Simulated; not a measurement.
# Tc of V (Im-3m) from its phonons, part 2 of 2

Each step names its level of theory.

So far, coupling constant λ: step 2 (coupling and resistivity: PseudoDojo files, PBE PseudoDojo norm-conserving) 1.57; step 3 (electron–phonon run: finite displacements, PBE) 1.62. Also log mean phonon energy ħω_log (meV): step 2 16.1; step 3 15.7.

In doubt: the program doubts the meshes or the phonons of the coupling sums, which bears on λ, Tc and transport values.

### Step 4. Coupling and resistivity: r2SCAN at its own relaxed cell

The functional sets the lattice constant, the bands and the force constants.

This step: DFT r2SCAN, scalar-relativistic, plane waves, PAW; PAW set soft_1.

File input.yaml:

```yaml
crystal:
  lattice:
    - [-1.4909988613, 1.4909988613, 1.4909988613]
    - [1.4909988613, -1.4909988613, 1.4909988613]
    - [1.4909988613, 1.4909988613, -1.4909988613]
  atoms:
    - { symbol: V, position: [0.0, 0.0, 0.0] }
kpoints:
  mp_grid: { grid: [12, 12, 12] }
hamiltonian:
  xc: r2scan
  pseudopotentials: { kind: paw, paw: { folder: soft_1 } }
scf:
  occupations: { method: methfessel_paxton, width: 0.2 }
output:
  eigenvalues: true
phonons:
  method: dfpt
  qmesh: [4, 4, 4]
  temperatures: { t_max: 1000, t_step: 50 }
  qpath:
    path:
      - [[0.0, 0.0, 0.0], [0.5, -0.5, 0.5], [0.0, 0.0, 0.5], [0.0, 0.0, 0.0], [0.25, 0.25, 0.25], [0.5, -0.5, 0.5]]
      - [[0.25, 0.25, 0.25], [0.0, 0.0, 0.5]]
    npoints: 6
  electrical_resistivity:
    mesh: [20, 20, 20]
    temperatures: [20.0, 50.0, 80.0, 100.0, 150.0, 200.0, 273.0, 300.0, 400.0, 500.0, 600.0, 800.0]
  superconductivity: { mesh: [20, 20, 20], eliashberg_equations: false }
```

Run with:

```bash
$ dft run input.yaml --threads 16 --pin off --max-ram 92160MiB --backend cuda --events-out ev --progress --plain --runs-dir out --max-vram 78GiB
```

Numbers of over 12 decimals in the logs are rounded to 6 here.

Log:

```text
[...]
Crystal: 1 atoms, lattice volume = 13.258 Å³
Basis set: ecut = 500 eV, 321 PW (Γ), exchange–correlation on 100×100×100 points (125 copies of the dense FFT grid, shifted against one another)
Bands: 11, of which v1, the nominal top of the filled ones, is band 7 counted from 1 (6 counted from 0)
Symmetry: 48 space group operations
k-points: 163 of 1728 (irreducible under 8 space group operations, time reversal used)
[...]
SCF iter   1: F=—  HF=-2917.278710 eV  |F-HF|=—  |Δ(HF+E_count)|=         —  Δρ=9.34e-2  dr2=1.08e0  dr2_τ=2.99e-2  ethr=3.10e-3  ⟨swp⟩=5.0  Hψ=9304  notcnv=0
[...]
SCF iter   2: F=—  HF=-2917.074839 eV  |F-HF|=—  |Δ(HF+E_count)|=   2.04e-1  S|Δr|=    0.00e0  Δρ=4.78e-2  dr2=1.83e-1  dr2_τ=2.82e-2  ethr=3.10e-3  ⟨swp⟩=2.0  Hψ=4820  notcnv=0
[...]
SCF iter   8: F=-2917.042824 eV  HF=-2917.042824 eV  |F-HF|=9.09e-13  |Δ(HF+E_count)|=  4.00e-11  S|Δr|=    0.00e0  Δρ=9.50e-8  dr2=6.88e-13  dr2_τ=9.06e-14  ethr=1.00e-12  ⟨swp⟩=5.0  Hψ=6016  notcnv=0
SCF 1 converged in 8 iterations: F = -2917.042824 eV  dr2 = 6.88e-13
[...]
DFPT response loops at Γ: preconditioner auto → Kerker (q_TF=auto, 2.719 Å⁻¹) (partly filled bands, converged f_vac=0.000); β = 1.00, the filter's whole step (`scf.mixing.beta` (0.50) is not read by the response loops under this deck's `scf.mixing.preconditioner`; to damp them name `kerker` or `kerker_dos`, under which they read `scf.mixing.beta`, and type it under 1.00, their step now; both keys bind the ground state too); Broyden in place of MSR1
[...]
NSCF: frozen V_eff on 72 k-points, pencils in batches of 32, up to order 44
[...]
NSCF: frozen V_eff on 1872 k-points
[...]
k-points: 72 of 1728
[...]
SCF iter   1: F=—  HF=-2917.278734 eV  |F-HF|=—  |Δ(HF+E_count)|=         —  Δρ=9.34e-2  dr2=1.08e0  dr2_τ=2.98e-2  ethr=3.10e-3  ⟨swp⟩=5.0  Hψ=4152  notcnv=0
SCF iter   2: F=—  HF=-2917.074624 eV  |F-HF|=—  |Δ(HF+E_count)|=   2.04e-1  S|Δr|=    0.00e0  Δρ=4.77e-2  dr2=1.83e-1  dr2_τ=2.82e-2  ethr=3.10e-3  ⟨swp⟩=2.1  Hψ=2130  notcnv=0
[...]
SCF 2 converged in 8 iterations: F = -2917.042824 eV  dr2 = 7.47e-13
[...]
SCF converged after 8 iterations
[...]
not converged in the mesh (λ; λ_tr; the resistivity at 20 K by 46.98 %; the resistivity at 50 K by 15.62 %; the resistivity at 80 K by 12.43 %; the resistivity at 100 K by 11.98 %; the resistivity at 150 K by 11.56 %; the resistivity at 200 K by 11.35 %; the resistivity at 273 K by 11.11 %; the resistivity at 300 K by 11.04 %; the resistivity at 400 K by 10.79 %; the resistivity at 500 K by 10.55 %; the resistivity [...]
  vibrations of 64 cells: unjudged by the run; compare a larger repeat
[...]
--- Superconductivity: potentials and phonons of a 4×4×4 supercell ---
[...]
mesh         λ    ħω_log (meV)  μ* declared at (meV)
       20×20×20    2.2327          11.750               17.961
       10×10×10    2.5388           8.312               16.676
          5×5×5    1.5515          17.993               20.684
  λ by the species' shares of the modes' patterns: V 2.2327
[...]
0.08     21.899        28.498             -             -             -             -              -
      0.10     21.054        26.782             -             -             -             -              -
      0.12     20.202        25.194             -             -             -             -              -
      0.13     19.774        24.439             -             -             -             -              -
      0.14     19.345        23.708             -             -             -             -              -
      0.16     18.482        22.307             -             -             -             -              -
      0.20     16.746        19.701             -             -             -             -              -
[...]
vibrations of 64 cells: unjudged by the run; compare a larger repeat
[...]
```

Run time: 84 s. Hardware: 1 × NVIDIA GB200 with 16 threads of Arm Neoverse V2, shared host; peak memory 2.4 GiB; 13 min of CPU time.

This step gave:

```
volume per atom                                                                : 13.26 Å³/atom
share of imaginary modes in the plain interpolation between solved wavevectors : 0.0207
highest frequency, solved or plainly interpolated                              : 260.7 cm⁻¹
resistivity at 300 K                                                           : 34.31 μΩ cm
coupling constant λ                                                            : 2.233
density of states at the Fermi level                                           : 0.847 states/eV a spin and cell
log mean phonon energy ħω_log                                                  : 11.75 meV
transport coupling constant λ_tr                                               : 2.07, 2.07, 2.07 (xx, yy, zz)
Drude plasma energy                                                            : 8.171, 8.171, 8.171 eV (xx, yy, zz)
resistivity times mean free path                                               : 3.524, 3.524, 3.524 × 10⁻¹⁶ Ω m² (xx, yy, zz)
second-moment phonon energy ħω₂                                                : 17.96 meV
coupling λ by branch                                                           : 1.22, 0.647, 0.366 (branches by rank of frequency)
```

Transition temperatures:

```
  μ*  McMillan Tc (K)  Allen–Dynes Tc (K)
0.08             21.9                28.5
 0.1             21.1                26.8
0.12             20.2                25.2
0.13             19.8                24.4
0.14             19.3                23.7
0.16             18.5                22.3
 0.2             16.7                19.7
```

Eliashberg function α²F against phonon energy; read off at these points:

```csv
phonon energy (meV),α²F,α²F tr
1.0,0.00581,8.1e-4
2.0,0.0890,0.0460
3.0,0.150,0.0911
4.0,0.258,0.198
5.0,0.271,0.224
6.0,0.314,0.285
7.0,0.321,0.308
8.0,0.275,0.264
9.0,0.276,0.266
10.0,0.271,0.261
11.0,0.272,0.262
12.0,0.281,0.270
13.0,0.291,0.278
14.0,0.307,0.296
15.0,0.333,0.323
16.0,0.368,0.357
17.0,0.421,0.414
18.0,0.482,0.479
19.0,0.989,1.21
20.0,1.24,1.36
20.3,1.29,1.40
21.0,1.10,1.20
22.0,0.926,1.01
22.4,1.12,1.01
23.0,1.08,1.00
24.0,0.977,0.878
25.0,1.09,1.04
26.0,0.925,0.912
27.0,1.21,1.14
27.6,2.11,2.00
28.0,1.50,1.41
29.0,0.544,0.495
30.0,0.288,0.263
31.0,0.179,0.163
32.0,0.164,0.127
33.0,0.121,0.0738
```

The coupling constant from the curve is λ = 2.2; modes below 17.5 meV give half. The curve gives ω_log = 12.4 meV, against the program's 11.8 meV.

### Step 5. Summary of results

```yaml
meshes: q 4×4×4, k 12×12×12, scattering 20×20×20
coupling_constant_lambda: 2.23
log_mean_phonon_energy_omega_log: 11.8 meV
allen_dynes_tc_at_mu_star_0p1: 26.8 K
allen_dynes_tc_at_mu_star_0p13: 24.4 K
```

What this shows: In the last run (r2SCAN, q 4×4×4, k 12×12×12, scattering 20×20×20), with λ = 2.2 and ħω_log = 11.8 meV, Tc at μ* = 0.13 is 20 K by McMillan's formula and 24 K by Allen and Dynes's. Raising μ* from 0.10 to 0.16 lowers the Allen–Dynes value from 27 to 22 K. By the run's own test λ is not converged in the fine mesh: it moves by 14 % between the two finest. The run's transport test calls it not converged in the mesh; ρ(300 K) moves by 11 % in the component that moves most. λ of these runs moves by 1 to 14 % between their two finest meshes, and Tc by more, so small gaps between the runs or to the measured value rank nothing. In 3 of the runs shown, the last among them, the interpolated phonons dip below zero somewhere, which the program warns of. Over the runs, λ takes the values 1.57, 1.62 and 2.23, in the order shown. μ* is a typed number, phonons are harmonic, and spin fluctuations are left out; at μ* = 0.13 McMillan's formula turns 1 % in λ into about 0.66 % in Tc.

Calculation against experiment:

| quantity | measured | Allen–Dynes, PBE, q 4×4×4, fine 20×20×20, PseudoDojo files | Allen–Dynes, PBE, q 4×4×4, fine 20×20×20, displacements | Allen–Dynes, r2SCAN, q 4×4×4, fine 20×20×20 |
| --- | --- | --- | --- | --- |
| superconducting transition temperature (μ* = 0.13) (kelvin) | 5.4 | 22.80 (+322.2 %) | 22.90 (+324.1 %) | 24.40 (+351.9 %) |

Measured values from arxiv:cond-mat/0410302 (2005).

How well it matches: For the superconducting transition temperature, of the levels listed nearest comes Allen–Dynes, PBE, q 4×4×4, fine 20×20×20, PseudoDojo files (+322.2 %) and farthest Allen–Dynes, r2SCAN, q 4×4×4, fine 20×20×20 (+351.9 %). The magnetic state of these runs (no moments) need not be that of the sample, so the match is not graded. Limits of convergence are named above.

[Logs are printed without paths, hosts, clocks, repeated set-up lines and the standing remarks that a program may print on its own settings, such as how far it seeks lower states.]

[Hosts, paths, dates, database ids (printed as entryN), source tags and the programs' standing remarks are cut or masked in the printed files.]
